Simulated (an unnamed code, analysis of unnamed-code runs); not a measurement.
# Li2O (Fm-3m):In_Li, energy along the line between two charge states (+1/0)

Aim: the energy curves of two charge states of In_Li in Li2O (Fm-3m) along the line between their structures, and what follows for transitions and capture. Model: a cell of 96 host atoms with 1 Li taken out and 1 In put in, both states relaxed beforehand.

Program: the unnamed code. Level of theory: plane-wave PAW DFT, LDA; two charge states of a defect supercell on the line between their minima, with what follows for optical transitions and capture. Results are calculated unless marked as measured.

### 1. Starting point

The cell holds 96 atoms: 63 Li, 1 In and 32 O. Cell: a = 8.988 Å, b = 8.988 Å, c = 8.988 Å, α = 90.0°, β = 90.0°, γ = 90.0°. It derives from Li2O (space group Fm-3m). Nearest the centre at fractional (0.375, 0.375, 0.375): In4 at 0.47 Å, O58 at 1.87 Å, Li8 at 2.30 Å, Li7 at 2.30 Å, Li54 at 2.30 Å, O35 at 2.31 Å, O24 at 2.31 Å, O93 at 2.31 Å.

Screening for the image-charge correction: ε∞ = 2.93, ε0 = 6.74, computed on the host (DFPT, PBEsol, on the LDA cell), and a cell off the functional's own equilibrium shifts the ionic part.

The cell's shortest repeat is 9.0 Å.

Found beforehand by place-levels on the two relaxed states: the level (+1/0) lies 2.63 eV above the valence top of a gap of 4.96 eV (LDA).

### 2. Charge 0 at its own minimum

This point is the zero of the line: the relaxed structure of the state that holds the electron.

cc1.q0.l0/input.yaml

```yaml
crystal:
  lattice:
    - [8.98781575, 0.0, 0.0]
    - [0.0, 8.98781575, 0.0]
    - [0.0, 0.0, 8.98781575]
  atoms:
    - { symbol: Li, position: [0.11695564197, 0.10123408002, 0.3723500337] }
    - { symbol: Li, position: [0.12053805352, 0.38034638229, 0.12798829294] }
    - { symbol: Li, position: [0.37193592631, 0.12689977386, 0.12608893938] }
    - { symbol: In, position: [0.34511488143, 0.40503790176, 0.40518370287] }
[... 1 atom line left out ...]
    - { symbol: Li, position: [0.08728814281, 0.33810125133, 0.40149210034] }
    - { symbol: Li, position: [0.36834376107, 0.11954173356, 0.37683828579] }
    - { symbol: Li, position: [0.37336783556, 0.38176128584, 0.1196613104] }
[... 1 atom line left out ...]
    - { symbol: O, position: [-0.006503159, 0.2458893125, 0.25004746209] }
    - { symbol: O, position: [0.24868400152, -0.0031728183, 0.24626174198] }
    - { symbol: O, position: [0.2495456049, 0.24951955966, 0.00332934424] }
[... 1 atom line left out ...]
    - { symbol: Li, position: [0.14374310813, 0.36083672429, 0.63681357933] }
    - { symbol: Li, position: [0.36966328483, 0.12785999225, 0.62969727901] }
[... 4 atom lines left out ...]
    - { symbol: Li, position: [0.41221876643, 0.40139928575, 0.66304742886] }
[... 3 atom lines left out ...]
    - { symbol: O, position: [0.22810303467, 0.20809612548, 0.50308132175] }
    - { symbol: Li, position: [0.11333486969, 0.60635591571, 0.36092845107] }
[... 1 atom line left out ...]
    - { symbol: Li, position: [0.37790646803, 0.63308045681, 0.10151082059] }
[... 3 atom lines left out ...]
    - { symbol: Li, position: [0.34855541157, 0.6629047309, 0.33828452579] }
[... 3 atom lines left out ...]
    - { symbol: O, position: [0.24708770901, 0.52196621484, 0.20820137454] }
[... 3 atom lines left out ...]
    - { symbol: Li, position: [0.38912480939, 0.63655275519, 0.60677944872] }
[... 1 atom line left out ...]
    - { symbol: Li, position: [0.13620468238, 0.61384711961, 0.61397481832] }
[... 3 atom lines left out ...]
    - { symbol: O, position: [-0.00632827588, 0.49477676738, 0.49765326288] }
[... 1 atom line left out ...]
    - { symbol: O, position: [0.25538867143, 0.49751366212, 0.75651816679] }
    - { symbol: O, position: [0.25256632934, 0.75639070937, 0.4950018453] }
    - { symbol: Li, position: [0.62315391814, 0.12578822835, 0.37836258331] }
    - { symbol: Li, position: [0.62411026809, 0.37809050275, 0.12723290697] }
[... 3 atom lines left out ...]
    - { symbol: Li, position: [0.63057600578, 0.37653471482, 0.38208040061] }
[... 3 atom lines left out ...]
    - { symbol: O, position: [0.49534846278, 0.25464200399, 0.25488189218] }
[... 3 atom lines left out ...]
    - { symbol: Li, position: [0.64889979592, 0.37208069468, 0.63342132193] }
[... 6 atom lines left out ...]
    - { symbol: O, position: [0.50055382213, 0.00311505911, 0.50074881277] }
[... 2 atom lines left out ...]
    - { symbol: O, position: [0.75327057485, 0.2459799841, 0.50162990199] }
    - { symbol: Li, position: [0.62225421812, 0.62939818719, 0.38075449718] }
[... 7 atom lines left out ...]
    - { symbol: O, position: [0.50401374482, 0.50136278983, -0.00290360546] }
    - { symbol: O, position: [0.50015526929, 0.75654247326, 0.24617624035] }
    - { symbol: O, position: [0.74687820134, 0.50046635145, 0.2498268234] }
[... 9 atom lines left out ...]
    - { symbol: O, position: [0.54208113488, 0.50282667267, 0.52233709234] }
[... 2 atom lines left out ...]
    - { symbol: O, position: [0.75123397387, 0.75354423488, 0.5002423508] }
  host:
    repeats: [2, 2, 2]
    atoms:
      - { symbol: Li, position: [0.25, 0.25, 0.75] }
      - { symbol: Li, position: [0.25, 0.75, 0.25] }
      # ... 10 more atoms of the perfect host
basis:
  ecutwfc: 420
  xc_grid: 2
hamiltonian:
  xc: lda
kpoints:
  mp_grid: { grid: [1, 1, 1] }
scf:
  occupations: { method: fermi_dirac, width: 0.01 }
  max_iter: 100
output:
  forces: true
  charged_corrections:
    epsilon: 2.93
    static_epsilon: 6.74
    defect_position: [0.375, 0.375, 0.375]
  eigenvalues: true
checkpoint:
  read: "../q0.relax_smeared.run"
  write: "../cc1.q0.l0.run"
  compress: false
  write_wavefunctions: false
  write_every: 100000
```

Run with:

```sh
> dft run input.yaml --threads 4 --pin off --max-ram 14131MiB --backend cpu --events-out ev --progress --plain --runs-dir out
```

Numbers of over 12 decimals in the logs are rounded to 6 here.

Output:

```text
[... repeated set-up lines and file paths are left out, and long positions are rounded to six places ...]
Engine: dft, aarch64-unknown-linux-gnu
Pseudopotentials: kind: paw
Pseudopotential: Li, paw, valence charge 3, recommended cutoff 420 eV (normal), Li.paw
Pseudopotential: In, paw, valence charge 13, recommended cutoff 420 eV (normal), In.paw
Pseudopotential: O, paw, valence charge 6, recommended cutoff 420 eV (normal), O.paw
Functional definition: SPW92
  exchange = slater_x
  correlation = pw_c
Crystal: 96 atoms, lattice volume = 726.043 Å³
Basis set: ecut = 420 eV, 14147 PW (Γ), exchange–correlation on 128×128×128 points (8 copies of the dense FFT grid, shifted against one another)
Bands: 293, of which v1, the nominal top of the filled ones, is band 197 counted from 1 (196 counted from 0)
Symmetry: 1 space group operations
Space group: P1 (ITA 1), of the structure as read, at distance tolerance 9.0e-5 Å
k-points: 1
Non-local potential: Li, projectors of the file, l = 0: 3, l = 1: 2, l = 2: 1
Non-local potential: In, projectors of the file, l = 0: 2, l = 1: 2, l = 2: 2, l = 3: 2
Non-local potential: O, projectors of the file, l = 0: 2, l = 1: 2, l = 2: 1
PAW form: soft (Blöchl's): semilocal exchange-correlation on the pseudo side does not see the compensation charge
PAW frozen core: In, regenerated for the run's functional, and the local potential with it (the file was generated under x = pbe(κ = 0.804, μ = 0.219515), c = pbe(β = 0.066725))
PAW frozen core: O, regenerated for the run's functional, and the local potential with it (the file was generated under x = pbe(κ = 0.804, μ = 0.219515), c = pbe(β = 0.066725))
PAW one-centre angular grid: Li, 110 points (default); XC on 64 Gauss nodes
PAW one-centre angular grid: In, 590 points (default); XC on 64 Gauss nodes
PAW one-centre angular grid: O, 110 points (default); XC on 64 Gauss nodes
Initial density: read from a saved state, or passed on in memory by an earlier SCF of this step, an earlier step, the calling program or the single point that the run made first
Initial wavefunctions: those read from a saved state, or passed on in memory by an earlier step or the calling program
Functional: x = slater, c = lda
SCF iter   1: F=—  HF=-36030.804705 eV  |F-HF|=—  |Δ(HF+E_count)|=         —  Δρ=6.81e-9  dr2=2.74e-13  ethr=1.00e-12  ⟨swp⟩=3.0  Hψ=676  notcnv=0
preconditioner: auto → Resta (q_TF=auto, 2.464 Å⁻¹)  ε∞=3.1  [insulator: Δε(μ)=2.035 eV  Ē_g=15.604 eV  σ=0.010 eV  W_gap=1.00  n_scr=178 (ndim 8)  ℏωp=22.6 eV  f_vac=0.000  D(μ)=0.00/eV (n_scr^D=0)  ε∞_Penn≈3.1]
iter 2 did not close the SCF: its close was put off for the readings that it lacked (scf_convergence_deferred on its scf_iter line)
SCF iter   2: F=-36030.804705 eV  HF=-36030.804705 eV  |F-HF|=7.28e-12  |Δ(HF+E_count)|=    0.00e0  Δρ=3.61e-9  dr2=8.47e-14  ethr=1.00e-12  ⟨swp⟩=1.0  Hψ=297  notcnv=0
iter 3 did not close the SCF: its close was put off for the readings that it lacked (scf_convergence_deferred on its scf_iter line)
SCF iter   3: F=-36030.804705 eV  HF=-36030.804705 eV  |F-HF|=2.18e-11  |Δ(HF+E_count)|=    0.00e0  Δρ=3.50e-9  dr2=5.81e-14  ethr=1.00e-12  ⟨swp⟩=1.0  Hψ=501  notcnv=0
iter 4 did not close the SCF: its close was put off for the readings that it lacked (scf_convergence_deferred on its scf_iter line)
SCF iter   4: F=-36030.804705 eV  HF=-36030.804705 eV  |F-HF|=2.18e-11  |Δ(HF+E_count)|=  1.46e-11  Δρ=7.62e-10  dr2=2.93e-15  ethr=1.00e-12  ⟨swp⟩=1.0  Hψ=501  notcnv=0
iter 5 did not close the SCF: its close was put off for the readings that it lacked (scf_convergence_deferred on its scf_iter line)
SCF iter   5: F=-36030.804705 eV  HF=-36030.804705 eV  |F-HF|=1.46e-11  |Δ(HF+E_count)|=  1.46e-11  Δρ=4.11e-10  dr2=8.56e-16  ethr=1.00e-12  ⟨swp⟩=1.0  Hψ=501  notcnv=0
SCF iter   6: F=-36030.804705 eV  HF=-36030.804705 eV  |F-HF|=7.28e-12  |Δ(HF+E_count)|=  7.28e-12  Δρ=4.44e-10  dr2=9.78e-16  ethr=1.00e-12  ⟨swp⟩=1.0  Hψ=501  notcnv=0
SCF 1 converged in 6 iterations: F = -36030.804705 eV  dr2 = 9.78e-16
  greatest PAW one-centre occupation: 1.001 electrons in one spin orbital (limit 2), on the Li atom at site 88 (counted from 0), in its partial waves of l = 0
SCF converged after 6 iterations
Free energy (F): -36030.804705 eV
Harris-Foulkes:  -36030.804705 eV  (|F-HF|=7.28e-12)
Internal energy: -36030.804705 eV  (E = F + TS)
E sigma→0 (E₀):  -36030.804705 eV
Fermi energy:    7.154843 eV
--- Per-component energies (eV) ---
  E_band       = -5183.014627
  E_kinetic    = 7383.493707
  E_local      = -18425.783123  (includes V_loc(G=0)·N_el)
  E_nonlocal   = -89.173334
  E_hartree    = 6117.086866
  E_xc         = -3291.935920
  E_vxc        = -4073.868183  (∫ρ·V_xc dr)
  E_paw        = -9901.009539  (= ΣΔE_a)
  E_vpaw       = -2211.938615  (= ΣTr[D̂ρ^β])
  E_aug_tail   = 0.081186  (compensation charges beyond the density's cutoff)
  E_ewald      = -17826.950572
  E_core_change = 3.386024  (= ΣΔE_core)
  E_smearing   = -0.000000  (= −TS)
  E_closure    = 0.000000  (closes the sum)
  Σ components = -36030.804705   (vs F -36030.804705, Δ=0.00e0)
--- Forces (eV/Å), atoms counted from 1 ---
  atom   1  Li     0.00313640     0.00156707    -0.00121696
  atom   2  Li     0.00117644    -0.00065186    -0.00075243
  [... 1 atom left out ...]
  atom   4  In     0.00521464    -0.00283751    -0.00319257
  [... 1 atom left out ...]
  atom   6  Li    -0.00325009    -0.00139248    -0.00013624
  atom   7  Li    -0.00220717    -0.00121776    -0.00058505
  atom   8  Li     0.00034896    -0.00018399     0.00160774
  [... 15 atoms left out ...]
  atom  24  O     -0.00025814     0.00404618    -0.00042705
  [... 6 atoms left out ...]
  atom  31  Li     0.00241231    -0.00011408    -0.00115435
  [... 3 atoms left out ...]
  atom  35  O     -0.00027227    -0.00064329     0.00623852
  [... 18 atoms left out ...]
  atom  54  Li    -0.00093881     0.00076572     0.00007778
  [... 3 atoms left out ...]
  atom  58  O      0.00371973    -0.00093882     0.00040164
  [... 34 atoms left out ...]
  atom  93  O     -0.00469831    -0.00227821    -0.00115597
  [... 3 atoms left out ...]
  max |Σ_I F_I| component: 6.00e-9 eV/Å
--- Band table (eV) ---
  k-point 0: bands = ["-38.4021", "-38.3771", "-38.3758", "-38.2480", [... 285 left out ...] "17.3836", "17.3846", "17.4205", "17.4213"]
```

Run time: 5.2 s. Hardware: 4 threads of Arm Neoverse V2, shared host; peak memory 0.89 GiB.

Reading the cycles: dr2 is the Hartree energy of the density residual (eV), the measure of convergence; HF is the Harris–Foulkes estimate of the energy, which meets the free energy F at convergence.

### 3. Points between and beyond the minima

The two minima differ in many coordinates; the straight line between them reduces these to one, along which both energy curves can be drawn. Points beyond both ends test how harmonic the wells are.

Structures on the straight line R(λ) = R₀ + λ (R₁ − R₀), with the centre of mass held: λ = 0 is the minimum of charge 0, λ = 1 that of charge +1. Each run starts from a saved state.

One of them, charge +1, moment 1, at λ = -0.4:

The input cc1.qp1_M1.lm0.4/input.yaml repeats cc1.q0.l0/input.yaml but for the atoms, which stand at λ = -0.4, and these sections:

```yaml
total_charge: 1
magnetization:
  spin_polarized: true
  initial_magnetization: 1
  spin_locking: { lock_magnetization: hard }
output:
  forces: true
  charged_corrections:
    epsilon: 2.93
    static_epsilon: 6.74
    defect_position: [0.375, 0.375, 0.375]
checkpoint:
  read: "../qp1_M1.relax_smeared.run"
  write: "../cc1.qp1_M1.lm0.4.run"
  compress: false
  write_wavefunctions: false
  write_every: 100000
```

Output:

```text
[...]
Warning: checkpoint.read: the run can stay near the saved state's solution: 96 site(s) moved relative to the saved geometry (max |Δs| = 5.347e-2 fractional); [...]
[...]
Crystal: 96 atoms, lattice volume = 726.043 Å³
Basis set: ecut = 420 eV, 14147 PW (Γ), exchange–correlation on 128×128×128 points (8 copies of the dense FFT grid, shifted against one another)
[...]
E_corr1          = +0.775720  (monopole, q²α_M/2εL)
  F Makov-Payne    = n/a  (the rows are of the electrons' constant alone; dft place-levels tells what screens the charge)
  no potential alignment in this run, which stands beside a crystal: run the host's input off dft write-host-input, and read the two finished runs by dft place-levels (neither reads a slab, a wire or a sheet, whose cell leaves a vacuum)
--- Band table (eV) ---
[...]
[key lines of the parts left out:]
SCF converged after 11 iterations
Magnetization: 1.0000 μB (197.0000 up, 196.0000 down)
Free energy (F): -36035.410678 eV
Fermi energy:    4.452917 (↑ 5.946782, ↓ 4.131651) eV
```

The job ended after 17 s (4 threads; peak memory 1.4 GiB; 68 s of CPU time).

One of them, charge 0, at λ = -0.4:

The input cc1.q0.lm0.4/input.yaml has the atoms of cc1.qp1_M1.lm0.4/input.yaml; these sections differ:

```yaml
checkpoint:
  read: "../q0.relax_smeared.run"
  write: "../cc1.q0.lm0.4.run"
  compress: false
  write_wavefunctions: false
  write_every: 100000
```

Left out against it: total_charge and magnetization.

Output:

```text
[...]
Crystal: 96 atoms, lattice volume = 726.043 Å³
Basis set: ecut = 420 eV, 14147 PW (Γ), exchange–correlation on 128×128×128 points (8 copies of the dense FFT grid, shifted against one another)
Bands: 293, of which v1, the nominal top of the filled ones, is band 197 counted from 1 (196 counted from 0)
Symmetry: 1 space group operations
[...]
k-points: 1
[...]
[... 6 atoms left out ...]
  atom  31  Li     0.16060692     0.23422558     0.02360016
  [... 3 atoms left out ...]
  atom  35  O     -0.11712797    -0.32270465     1.27976053
  [... 18 atoms left out ...]
  atom  54  Li     0.17162042    -0.14455927    -0.14702421
  [... 3 atoms left out ...]
  atom  58  O      0.05075803    -0.04257196    -0.04338463
  [... 34 atoms left out ...]
  atom  93  O     -1.27692304     0.11734937    -0.32716310
  [... 3 atoms left out ...]
  max |Σ_I F_I| component: 5.26e-5 eV/Å
--- Band table (eV) ---
[...]
[key lines of the parts left out:]
SCF converged after 7 iterations
Free energy (F): -36030.438573 eV
Fermi energy:    6.749500 eV
```

It took 7 s on 4 threads; peak memory 0.9 GiB.

Energies over each state's lowest point (eV):

```tsv
λ	Q (amu½ Å)	charge +1, moment 1	charge 0
-0.4	-2.439	1.9017	0.3661
0	0.000	0.7842	0.0000
0.5	3.049	0.1725	0.3123
1	6.097	0.0000	0.6919
1.4	8.536	0.3247	1.1545
```

The 10 points took 1.8 min together, 7.6 s each at the median.

On a common scale the upper curve is charge +1 with an electron at the conduction bottom, so its minimum is set 2.33 eV (gap less level) over that of charge 0.

### 4. Analysis of the line

Each curve is fitted by a parabola E = ½ Ω² Q² through its own minimum; ħΩ is the phonon energy of the one effective mode and S = relaxation energy / ħΩ its Huang–Rhys factor.

ΔQ = 6.097 amu½ Å, ΔR = 1.402 Å, so the mode's mass is 18.9 amu. Point groups read at 0.1 Å tolerance: 3 (lower state), -43m (upper state).

```tsv
state	ħΩ (meV)	relaxation energy (eV)	S	largest miss of the parabola (meV)
charge +1, moment 1	14.5	0.784	54.10	175.2
charge 0	11.9	0.692	58.27	265.8
```

The fit is rough: for the upper state it misses by up to 175 meV, the two points next to the minimum give ħΩ = 16 meV, and relaxation energy and ΔQ alone give 13 meV; for the lower state it misses by up to 266 meV, the two points next to the minimum give ħΩ = 19 meV, and relaxation energy and ΔQ alone give 12 meV.

Move from the lower to the upper state's minimum by atom:

```tsv
atom	x (Å)	y (Å)	z (Å)	size
Li31	0.210	-0.121	0.360	0.434
Li20	-0.361	-0.209	-0.120	0.434
Li6	0.120	0.360	-0.208	0.433
In4	0.242	-0.243	-0.242	0.420
O93	-0.303	0.106	-0.067	0.328
O35	-0.105	-0.066	0.303	0.327
O24	0.066	0.302	0.105	0.326
Li25	0.039	0.234	0.148	0.280
Li14	-0.234	0.147	-0.038	0.279
Li39	-0.146	-0.037	0.232	0.277
Li41	-0.123	0.123	0.124	0.214
Li62	-0.204	0.062	-0.008	0.213
```

### 5. Vertical changes of charge, corrected

In an optical transition the ions can't follow, so only the electrons screen the change of charge; place-levels corrects the end points with that in mind.

cc1.vertical.yaml

```yaml
host:
  run: host.point.run
  levels_from: { run: edges.point.run }
states: [q0.point.run, qp1_M1.point.run]
geometry_from:
  q0.point.run: q0.relax_smeared.run
  qp1_M1.point.run: qp1_M1.relax_smeared.run
  cc1.qp1_M1.l1.run: qp1_M1.relax_smeared.run
  cc1.q0.l0.run: q0.relax_smeared.run
chemical_potentials:
  Li:
    energy: -201.638948
    dataset: "<sha256 of the dataset>"
  In:
    energy: -5457.164689
    dataset: "<sha256 of the dataset>"
epsilon: 2.93
static_epsilon: 6.74
vertical:
  - { from: cc1.qp1_M1.l1.run, to: cc1.q0.l1.run, alignment: { sites: { defect_position: [0.375, 0.375, 0.375] } } }
  - { from: cc1.q0.l0.run, to: cc1.qp1_M1.l0.run, alignment: { sites: { defect_position: [0.375, 0.375, 0.375] } } }
```

Run with:

```sh
> dft place-levels cc1.vertical.yaml -- --threads 4 --pin off --max-ram 14131MiB
```

Output:

```text
[...]
(+1/0) 2.628 eV above the valence edge, 2.331 eV under the conduction edge
formation energy of charge +1: +3.297 eV with the Fermi level at the valence edge
formation energy of charge 0: +5.925 eV with the Fermi level at the valence edge
vertical +1 to 0: -1.239 eV against the conduction edge, +3.720 eV against the valence edge
  from vertical[0].from (cc1.qp1_M1.l1.run) to vertical[0].to (cc1.q0.l1.run): correction -0.336 eV (with +0.000 eV of the moments' energy among images, +0.000 omitted), at epsilon 2.93, the first's at 6.74; [...]
  one-particle level at charge +1: +2.631 eV over the valence edge, correction -1.044 eV
  of that level: its mesh has one k-point along a cell vector, or a list of points, so that it can be tenths of an eV off: output.eigenstates.nscf_kmesh removes part of the error, and two divisions an axis in kpoints.mp_grid remove most of it
  one-particle level at charge 0: +4.780 eV over the valence edge, correction +0.372 eV
[...]
vertical 0 to +1: +3.517 eV against the conduction edge, -1.442 eV against the valence edge
[...]
charge 0: +0.000 eV for its dipole among its images, +0.000 omitted
  of states[1] (qp1_M1.point.run): how wide its charge is, is not read beside other atoms or cores, and a band state would take no correction. [...]
  of states[0] (q0.point.run): its only k-point is the zone centre, where a defect's energies can be off by tenths of an eV or more: see "From the zone centre to a mesh" in the quickstart; [...]
  of vertical[0].from (cc1.qp1_M1.l1.run): its only k-point is the zone centre, where a defect's energies can be off by tenths of an eV or more: see "From the zone centre to a mesh" in the quickstart; [...]
  of vertical[0].to (cc1.q0.l1.run): its only k-point is the zone centre, where a defect's energies can be off by tenths of an eV or more: see "From the zone centre to a mesh" in the quickstart
  of vertical[1].from (cc1.q0.l0.run): its only k-point is the zone centre, where a defect's energies can be off by tenths of an eV or more: see "From the zone centre to a mesh" in the quickstart; [...]
  of vertical[1].to (cc1.qp1_M1.l0.run): its only k-point is the zone centre, where a defect's energies can be off by tenths of an eV or more: see "From the zone centre to a mesh" in the quickstart
```

It took 0.31 s on 4 threads.

Vertical changes of charge, corrected (eV). The first two columns give the cost with the electron taken from or given to that edge; the vertical level is the first column, with its sign turned where an electron leaves. One-particle levels count from the valence top, with their correction in brackets; a star marks one that the program finds not clear of the host's bands.

```tsv
charges	cost, electron at the valence top	cost, electron at the conduction bottom	correction	one-particle level, first charge	second charge
+1 to 0	3.72	-1.24	-0.34	2.63 (-1.04)	4.78 (+0.37)
0 to +1	-1.44	3.52	1.14	2.56 (-0.43)	0.32 (-1.84)
```

[end of part 1 of 2]

[Logs are printed without paths, hosts, clocks, repeated set-up lines and the standing remarks that a program may print on its own settings, such as how far it seeks lower states.]

[Hosts, paths, dates, database ids (printed as entryN), source tags and the programs' standing remarks are cut or masked in the printed files.]

[For some hosts the program warned that the k-mesh of the response run may be too coarse for force constants and the static dielectric constant; such warnings are not shown here.]
